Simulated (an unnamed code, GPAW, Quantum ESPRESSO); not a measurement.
# Bands by layer and vacuum level of monolayer T-TiO2, part 4 of 7

Aim: the bands that angle-resolved photoemission would see on monolayer T-TiO2, and the vacuum level.

unnamed code, Quantum ESPRESSO 7.5 and GPAW 26.7.0; DFT, LDA, plane-wave PAW, default files, scalar-relativistic (the session's first sound run).

So far, gap on the k-mesh (eV): step 2 (the crystal that the slab is cut from) 2.62.

### Step 6. Quantum ESPRESSO: planar potential

Level of this step: DFT, LDA, plane waves, ultrasoft GBRV pseudopotentials, scalar-relativistic (Quantum ESPRESSO).

pp.x writes the bare plus Hartree potential and average.x takes its planar mean, whose flat part in the vacuum is the vacuum level.

Input file pp.in:

```
&inputpp
  prefix = 'pes'
  outdir = './tmp'
  filplot = 'v.dat'
  plot_num = 11
/
```

Input file average.in:

```
1
v.dat
1.0
400
3
3.779
```

The run is started by

```sh
$ OMP_NUM_THREADS=1 pp.x -in pp.in > pp.out
$ OMP_NUM_THREADS=1 average.x < average.in > average.out
```

The log of the run:

```text
[banner, memory and clock lines left out]
Program POST-PROC v.7.5 starts

          URL

     ./tmp/pes.save/

     IMPORTANT: XC functional enforced from input :
     Exchange-correlation= PZ
                           (   1   1   0   0   0   0   0)
     Any further DFT definition will be discarded
     Please, verify this is what you really want

     G-vector sticks info

     Check: negative core charge=   -0.000002

     negative rho (up, down):  4.165E-03 0.000E+00

     Calling punch_plot, plot_num =  11
     Writing data to file  v.dat
     Message from routine chdens:
     namelist plot not found or invalid, exiting
```

Hardware: 1 MPI rank of Intel Xeon Platinum 8488C (Sapphire Rapids), shared host.

This step gave:

```
ionisation potential, upper face                                    : 8.477 eV
upper vacuum level less the lowest empty level (Kohn–Sham affinity) : 5.819 eV
ionisation potential, lower face                                    : 8.477 eV
```

From the valence-band maximum. The planar mean, electrostatic potential by z:

z (Å), planar mean, electrostatic potential (eV) and a bar from the least value:
```
      0.0        8.5 ##############################
      0.5        8.5 ##############################
      1.0        8.5 ##############################
      1.5        8.5 ##############################
      2.0        8.5 ##############################
      2.5        8.5 ##############################
      3.0        8.5 ##############################
      3.5        8.5 ##############################
      4.0        8.5 ##############################
      4.5        8.5 ##############################
      5.0        8.5 ##############################
      5.5        8.5 ##############################
      6.0        8.4 ##############################
      6.5        7.9 #############################
      7.0        4.4 #########################
      7.5       -7.3 ############
      8.0      -11.5 #######
      8.5      -17.3 
      9.0      -10.8 ########
      9.5       -6.1 #############
     10.0        5.3 ##########################
     10.5        8.0 #############################
     11.0        8.4 ##############################
     11.5        8.5 ##############################
     12.0        8.5 ##############################
     12.5        8.5 ##############################
     13.0        8.5 ##############################
     13.5        8.5 ##############################
     14.0        8.5 ##############################
     14.5        8.5 ##############################
     15.0        8.5 ##############################
     15.5        8.5 ##############################
     16.0        8.5 ##############################
     16.5        8.5 ##############################
```

### Step 7. Projected DOS and spectra

projwfc.x splits the states by atom and shell, which the spectra need, since each shell has its own cross section.

Input file projwfc.in:

```
&projwfc
  prefix = 'pes'
  outdir = './tmp'
  filpdos = 'pes'
  ngauss = 0
  degauss = 0.00882
  DeltaE = 0.05
  Emin = -33.62
  Emax = 8.38
/
```

The run is started by

```sh
$ OMP_NUM_THREADS=1 mpirun -n 4 projwfc.x -in projwfc.in > projwfc.out
```

The log of the run:

```text
[banner, memory and clock lines left out]
Program PROJWFC v.7.5 starts

          URL

     ./tmp/pes.save/

     IMPORTANT: XC functional enforced from input :
     Exchange-correlation= PZ
                           (   1   1   0   0   0   0   0)
     Any further DFT definition will be discarded
     Please, verify this is what you really want

     Check: negative core charge=   -0.000002

     negative rho (up, down):  4.165E-03 0.000E+00

     Gaussian broadening (read from input): ngauss,degauss=   0    0.008820

     Calling projwave ....
     one sub-group per band group will be used

     linear algebra parallelized on   4 procs

  Problem Sizes
  natomwfc =           18
  nx       =            9
  nbnd     =           20
  nkstot   =           19
  npwx     =          978
  nkb      =           44

     Atomic states used for projection
     (read from pseudopotential files):

     state #   1: atom   1 (O  ), wfc  1 (l=0 m= 1)
     state #   2: atom   1 (O  ), wfc  2 (l=1 m= 1)
     state #   3: atom   1 (O  ), wfc  2 (l=1 m= 2)
     state #   4: atom   1 (O  ), wfc  2 (l=1 m= 3)
     state #   5: atom   2 (Ti ), wfc  1 (l=0 m= 1)
     state #   6: atom   2 (Ti ), wfc  2 (l=1 m= 1)
     state #   7: atom   2 (Ti ), wfc  2 (l=1 m= 2)
     state #   8: atom   2 (Ti ), wfc  2 (l=1 m= 3)
     state #   9: atom   2 (Ti ), wfc  3 (l=0 m= 1)
     state #  10: atom   2 (Ti ), wfc  4 (l=2 m= 1)
     state #  11: atom   2 (Ti ), wfc  4 (l=2 m= 2)
     state #  12: atom   2 (Ti ), wfc  4 (l=2 m= 3)
     state #  13: atom   2 (Ti ), wfc  4 (l=2 m= 4)
     state #  14: atom   2 (Ti ), wfc  4 (l=2 m= 5)
     state #  15: atom   3 (O  ), wfc  1 (l=0 m= 1)
     state #  16: atom   3 (O  ), wfc  2 (l=1 m= 1)
     state #  17: atom   3 (O  ), wfc  2 (l=1 m= 2)
     state #  18: atom   3 (O  ), wfc  2 (l=1 m= 3)

 k =   0.0000000000  0.0000000000  0.0000000000
==== e(   1) =   -60.20831 eV ====
     psi = 0.968*[#   5]+0.014*[#   9]+0.005*[#   2]+0.005*[#  16]+0.003*[#   1]
          +0.003*[#  15]
    |psi|^2 = 1.000
==== e(   2) =   -36.80299 eV ====
     psi = 0.979*[#   6]+0.011*[#   1]+0.011*[#  15]
    |psi|^2 = 1.000
==== e(   3) =   -36.52702 eV ====
     psi = 0.496*[#   7]+0.496*[#   8]+0.002*[#   3]+0.002*[#   4]+0.002*[#  17]
          +0.002*[#  18]
    |psi|^2 = 1.000
==== e(   4) =   -36.52702 eV ====
     psi = 0.496*[#   7]+0.496*[#   8]+0.002*[#   3]+0.002*[#   4]+0.002*[#  17]
          +0.002*[#  18]
    |psi|^2 = 1.000
==== e(   5) =   -21.79519 eV ====
     psi = 0.322*[#   1]+0.322*[#  15]+0.306*[#   9]+0.021*[#   5]+0.011*[#  10]
          +0.008*[#   2]+0.008*[#  16]
    |psi|^2 = 1.000
==== e(   6) =   -19.75931 eV ====
     psi = 0.487*[#   1]+0.487*[#  15]+0.021*[#   6]
    |psi|^2 = 0.996
==== e(   7) =    -8.44829 eV ====
     psi = 0.155*[#   3]+0.155*[#   4]+0.155*[#  17]+0.155*[#  18]+0.151*[#  13]
          +0.151*[#  14]+0.037*[#  11]+0.037*[#  12]
    |psi|^2 = 0.997
==== e(   8) =    -8.44829 eV ====
     psi = 0.155*[#   3]+0.155*[#   4]+0.155*[#  17]+0.155*[#  18]+0.151*[#  13]
          +0.151*[#  14]+0.037*[#  11]+0.037*[#  12]
    |psi|^2 = 0.997
==== e(   9) =    -8.25181 eV ====
     psi = 0.347*[#   2]+0.347*[#  16]+0.251*[#  10]+0.022*[#   1]+0.022*[#  15]
          +0.006*[#   5]
    |psi|^2 = 0.996
==== e(  10) =    -5.27004 eV ====
     psi = 0.489*[#   2]+0.489*[#  16]
    |psi|^2 = 0.979
==== e(  11) =    -4.74641 eV ====
     psi = 0.247*[#   3]+0.247*[#   4]+0.247*[#  17]+0.247*[#  18]+0.004*[#   7]
          +0.004*[#   8]
    |psi|^2 = 0.994
==== e(  12) =    -4.74641 eV ====
     psi = 0.247*[#   3]+0.247*[#   4]+0.247*[#  17]+0.247*[#  18]+0.004*[#   7]
          +0.004*[#   8]
    |psi|^2 = 0.994
==== e(  13) =    -1.87451 eV ====
     psi = 0.350*[#  11]+0.350*[#  12]+0.142*[#  13]+0.142*[#  14]+0.002*[#   3]
          +0.002*[#   4]+0.002*[#  17]+0.002*[#  18]
    |psi|^2 = 0.992
==== e(  14) =    -1.87451 eV ====
     psi = 0.350*[#  11]+0.350*[#  12]+0.142*[#  13]+0.142*[#  14]+0.002*[#   3]
          +0.002*[#   4]+0.002*[#  17]+0.002*[#  18]
    |psi|^2 = 0.992
==== e(  15) =    -0.01237 eV ====
     psi = 0.715*[#  10]+0.115*[#   2]+0.115*[#  16]+0.036*[#   9]+0.006*[#   1]
          +0.006*[#  15]+0.003*[#   5]
    |psi|^2 = 0.996
==== e(  16) =     2.66474 eV ====
     psi = 0.204*[#  13]+0.204*[#  14]+0.110*[#  11]+0.110*[#  12]+0.092*[#   3]
          +0.092*[#   4]+0.092*[#  17]+0.092*[#  18]
    |psi|^2 = 0.995
[...]
psi = 0.204*[#  13]+0.204*[#  14]+0.110*[#  11]+0.110*[#  12]+0.092*[#   3]
          +0.092*[#   4]+0.092*[#  17]+0.092*[#  18]
[...]
psi = 0.221*[#   9]+0.049*[#   1]+0.049*[#  15]+0.005*[#   2]+0.005*[#  16]
          +0.003*[#  10]
[...]
psi = 0.001*[#   2]+0.001*[#  16]
[...]
psi = 0.123*[#   9]+0.027*[#   1]+0.027*[#  15]+0.003*[#   2]+0.003*[#  16]
          +0.003*[#  10]
[...]
k =   0.0000000000  0.0962250449  0.0000000000
[...]
+0.003*[#  15]
[...]
psi = 0.979*[#   6]+0.010*[#   1]+0.010*[#  15]
[...]
+0.002*[#  17]+0.002*[#  18]
[...]
+0.002*[#  18]
[...]
+0.008*[#   2]+0.008*[#  16]+0.002*[#   7]+0.002*[#   8]
[...]
+0.002*[#  13]+0.002*[#  14]
[...]
+0.146*[#  14]+0.029*[#  11]+0.029*[#  12]+0.021*[#   2]+0.021*[#  16]
          +0.001*[#   1]+0.001*[#  15]
[...]
+0.144*[#  14]+0.040*[#  11]+0.040*[#  12]
[...]
+0.006*[#   5]
[...]
+0.098*[#  18]+0.023*[#  11]+0.023*[#  12]+0.004*[#   9]+0.002*[#   1]
          +0.002*[#  15]+0.002*[#  10]+0.001*[#   7]+0.001*[#   8]
[...]
+0.143*[#  18]+0.006*[#   9]+0.003*[#  10]+0.003*[#  13]+0.003*[#  14]
          +0.002*[#   1]+0.002*[#  11]+0.002*[#  12]+0.002*[#  15]+0.002*[#   7]
          +0.002*[#   8]
[...]
+0.019*[#  12]+0.004*[#   7]+0.004*[#   8]+0.004*[#  13]+0.004*[#  14]

[...]
+0.011*[#   4]+0.011*[#  17]+0.011*[#  18]+0.006*[#   2]+0.006*[#  16]
          +0.001*[#  10]+0.001*[#   9]
[...]
+0.013*[#   4]+0.013*[#  17]+0.013*[#  18]
[...]
+0.004*[#  15]+0.002*[#   5]+0.001*[#   3]+0.001*[#   4]+0.001*[#  17]
          +0.001*[#  18]
[...]
+0.080*[#   4]+0.080*[#  17]+0.080*[#  18]+0.005*[#   1]+0.005*[#  15]
          +0.003*[#   9]
[...]
+0.001*[#  17]+0.001*[#  18]
[...]
+0.002*[#   3]+0.002*[#   4]+0.002*[#  17]+0.002*[#  18]
[...]
+0.003*[#  14]+0.002*[#  11]+0.002*[#  12]
[...]
+0.001*[#  10]+0.001*[#  13]+0.001*[#  14]
[...]
+0.030*[#   4]+0.030*[#  17]+0.030*[#  18]
[...]
+0.010*[#  18]+0.008*[#   9]
[...]
+0.025*[#   2]+0.025*[#  16]+0.006*[#   9]+0.005*[#  10]
[...]
+0.001*[#  14]+0.001*[#   2]+0.001*[#  16]+0.001*[#  10]
[...]
k =   0.0000000000  0.3849001794  0.0000000000
[...]
+0.002*[#   2]+0.002*[#  16]+0.002*[#   1]+0.002*[#  15]
[...]
+0.001*[#  17]+0.001*[#  18]
[...]
+0.003*[#   4]+0.003*[#  15]+0.003*[#  17]+0.003*[#  18]
[...]
+0.002*[#   2]+0.002*[#  16]
[...]
+0.017*[#  17]+0.017*[#  18]+0.009*[#  10]+0.003*[#   9]
[...]
+0.004*[#  17]+0.004*[#  18]+0.002*[#  10]+0.001*[#   5]
[...]
+0.001*[#  11]+0.001*[#  12]
[...]
k =   0.0000000000  0.4811252243  0.0000000000
[...]
+0.001*[#  17]+0.001*[#  18]
[...]
+0.002*[#   7]+0.002*[#   8]+0.001*[#   1]+0.001*[#  15]
[...]
+0.002*[#  13]+0.002*[#  14]
[...]
+0.003*[#   3]+0.003*[#   4]+0.003*[#  17]+0.003*[#  18]
[...]
k =   0.0000000000 -0.5773502691  0.0000000000
[...]
psi = 0.395*[#  13]+0.395*[#  14]+0.103*[#  11]+0.103*[#  12]
[...]
k =   0.0833333333  0.1443375673  0.0000000000
[...]
psi = 0.978*[#   6]+0.009*[#   1]+0.009*[#  15]
[...]
k =   0.0833333333  0.2405626121  0.0000000000
[...]
k =   0.0833333333  0.3367876570  0.0000000000
[...]
k =   0.0833333333  0.4330127018  0.0000000000
[...]
k =   0.0833333333  0.5292377467  0.0000000000
[...]
psi = 0.023*[#   9]+0.001*[#  10]
[...]
psi = 0.012*[#   9]
[...]
k =   0.1666666667  0.2886751345  0.0000000000
[...]
k =   0.1666666667  0.3849001794  0.0000000000
[...]
+0.002*[#   3]+0.002*[#   4]+0.002*[#  17]+0.002*[#  18]
[...]
+0.003*[#  17]+0.003*[#  18]+0.002*[#   1]+0.002*[#  15]
[...]
+0.027*[#  17]+0.027*[#  18]+0.005*[#  10]+0.002*[#   9]
[...]
+0.012*[#   1]+0.012*[#  15]+0.007*[#   9]+0.004*[#  10]
[...]
k =   0.1666666667  0.4811252242  0.0000000000
[...]
psi = 0.018*[#   9]
[...]
+0.001*[#  12]+0.001*[#   1]+0.001*[#  15]
[...]
k =   0.1666666667  0.5773502691  0.0000000000
[...]
+0.025*[#  12]+0.015*[#   1]+0.015*[#  15]+0.004*[#   9]
[...]
+0.014*[#  17]+0.014*[#  18]+0.007*[#  10]
[...]
+0.002*[#  18]+0.001*[#  11]+0.001*[#  12]
[...]
k =   0.2500000000  0.4330127018  0.0000000000
[...]
+0.004*[#  16]+0.001*[#  10]+0.001*[#   5]
[...]
+0.011*[#   1]+0.011*[#  15]+0.005*[#   6]
[...]
+0.015*[#   1]+0.015*[#  15]+0.006*[#  10]+0.004*[#   9]
[...]
+0.002*[#  12]+0.002*[#   1]+0.002*[#  15]
[...]
k =   0.2500000000  0.5292377467  0.0000000000
[...]
+0.006*[#  18]
[...]
+0.002*[#   6]
[...]
+0.003*[#  16]
[...]
+0.003*[#  16]
[...]
+0.002*[#  15]
[...]
+0.007*[#   7]+0.007*[#   8]+0.002*[#   9]
[...]
+0.011*[#   1]+0.011*[#  15]+0.004*[#   6]+0.002*[#  10]
[...]
+0.019*[#  12]+0.014*[#   1]+0.014*[#  15]+0.002*[#   9]
[...]
+0.003*[#  15]
[...]
+0.027*[#   1]+0.027*[#  15]+0.003*[#  10]
[...]
+0.023*[#   1]+0.023*[#  15]
[...]
+0.001*[#  12]
[...]
psi = 0.014*[#   9]
[...]
k =   0.3333333333  0.5773502691  0.0000000000
[...]
+0.006*[#  18]
[...]
+0.095*[#  12]+0.052*[#   2]+0.052*[#  16]+0.012*[#  13]+0.012*[#  14]
          +0.008*[#   7]+0.008*[#   8]
[...]
+0.095*[#  12]+0.052*[#   2]+0.052*[#  16]+0.012*[#  13]+0.012*[#  14]
          +0.008*[#   7]+0.008*[#   8]
[...]
psi = 0.212*[#   3]+0.212*[#   4]+0.212*[#  17]+0.212*[#  18]+0.137*[#   9]
          +0.011*[#   5]+0.001*[#  10]
[...]
psi = 0.346*[#   2]+0.346*[#  16]+0.069*[#  13]+0.069*[#  14]+0.025*[#   3]
          +0.025*[#   4]+0.025*[#  17]+0.025*[#  18]+0.017*[#  11]+0.017*[#  12]
          +0.016*[#   1]+0.016*[#  15]
[...]
psi = 0.346*[#   2]+0.346*[#  16]+0.069*[#  13]+0.069*[#  14]+0.025*[#   3]
          +0.025*[#   4]+0.025*[#  17]+0.025*[#  18]+0.017*[#  11]+0.017*[#  12]
          +0.016*[#   1]+0.016*[#  15]
[...]
psi = 0.244*[#   3]+0.244*[#   4]+0.244*[#  17]+0.244*[#  18]+0.014*[#   6]

[...]
==== e(  13) =    -1.74336 eV ====
     psi = 0.980*[#  10]+0.005*[#   9]
    |psi|^2 = 0.989
==== e(  14) =    -0.52736 eV ====
     psi = 0.288*[#  13]+0.288*[#  14]+0.117*[#  11]+0.117*[#  12]+0.057*[#   2]
          +0.057*[#  16]+0.018*[#   3]+0.018*[#   4]+0.018*[#  17]+0.018*[#  18]

    |psi|^2 = 0.995
==== e(  15) =    -0.52736 eV ====
     psi = 0.288*[#  13]+0.288*[#  14]+0.117*[#  11]+0.117*[#  12]+0.057*[#   2]
          +0.057*[#  16]+0.018*[#   3]+0.018*[#   4]+0.018*[#  17]+0.018*[#  18]

    |psi|^2 = 0.995
==== e(  16) =     1.89846 eV ====
     psi = 0.250*[#  11]+0.250*[#  12]+0.106*[#  13]+0.106*[#  14]+0.038*[#   3]
          +0.038*[#   4]+0.038*[#  17]+0.038*[#  18]+0.035*[#   2]+0.035*[#  16]
          +0.025*[#   1]+0.025*[#  15]
    |psi|^2 = 0.983
==== e(  17) =     1.89846 eV ====
     psi = 0.250*[#  11]+0.250*[#  12]+0.106*[#  13]+0.106*[#  14]+0.038*[#   3]
          +0.038*[#   4]+0.038*[#  17]+0.038*[#  18]+0.035*[#   2]+0.035*[#  16]
          +0.025*[#   1]+0.025*[#  15]
    |psi|^2 = 0.983
==== e(  18) =     8.81942 eV ====

    |psi|^2 = 0.003
==== e(  19) =     9.28658 eV ====
     psi = 0.003*[#  13]+0.003*[#  14]+0.001*[#  11]+0.001*[#  12]
    |psi|^2 = 0.013
==== e(  20) =     9.28659 eV ====
     psi = 0.003*[#  13]+0.003*[#  14]+0.001*[#  11]+0.001*[#  12]
    |psi|^2 = 0.013

Lowdin Charges:

     Atom #   1: total charge =   6.7268, s =  1.8174,
     Atom #   1: total charge =   6.7268, p =  4.9095, pz=  1.6496, px=  1.6300, py=  1.6300,
     Atom #   1: total charge =   6.7268, d =  0.0000, dz2=  0.0000, dxz=  0.0000, dyz=  0.0000, dx2-y2=  0.0000, dxy=  0.0000,
     Atom #   2: total charge =  10.4535, s =  2.4061,
     Atom #   2: total charge =  10.4535, p =  5.9921, pz=  1.9991, px=  1.9965, py=  1.9965,
     Atom #   2: total charge =  10.4535, d =  2.0553, dz2=  0.2906, dxz=  0.4502, dyz=  0.4502, dx2-y2=  0.4321, dxy=  0.4321,
     Atom #   3: total charge =   6.7268, s =  1.8174,
     Atom #   3: total charge =   6.7268, p =  4.9095, pz=  1.6496, px=  1.6300, py=  1.6300,
     Atom #   3: total charge =   6.7268, d =  0.0000, dz2=  0.0000, dxz=  0.0000, dyz=  0.0000, dx2-y2=  0.0000, dxy=  0.0000,
     Spilling Parameter:   0.0039
```

Numbers from this step:

| Property | Result |
| --- | --- |
| gap from the DOS mesh | 2.658 eV |
| share of occupied states in no projected shell | 0.0054 of the occupied states in the window |

(Continued in part 5 of 7.)

[Logs are printed without paths, hosts, clocks, repeated set-up lines and the standing remarks that a program may print on its own settings, such as how far it seeks lower states.]

[Hosts, paths, dates, database ids (printed as entryN), source tags and the programs' standing remarks are cut or masked in the printed files.]

[Maps of the electrostatic potential energy from the unnamed code leave out the sawtooth potential of an applied field or a dipole correction, so their vacuum need not be flat; work functions include it.]
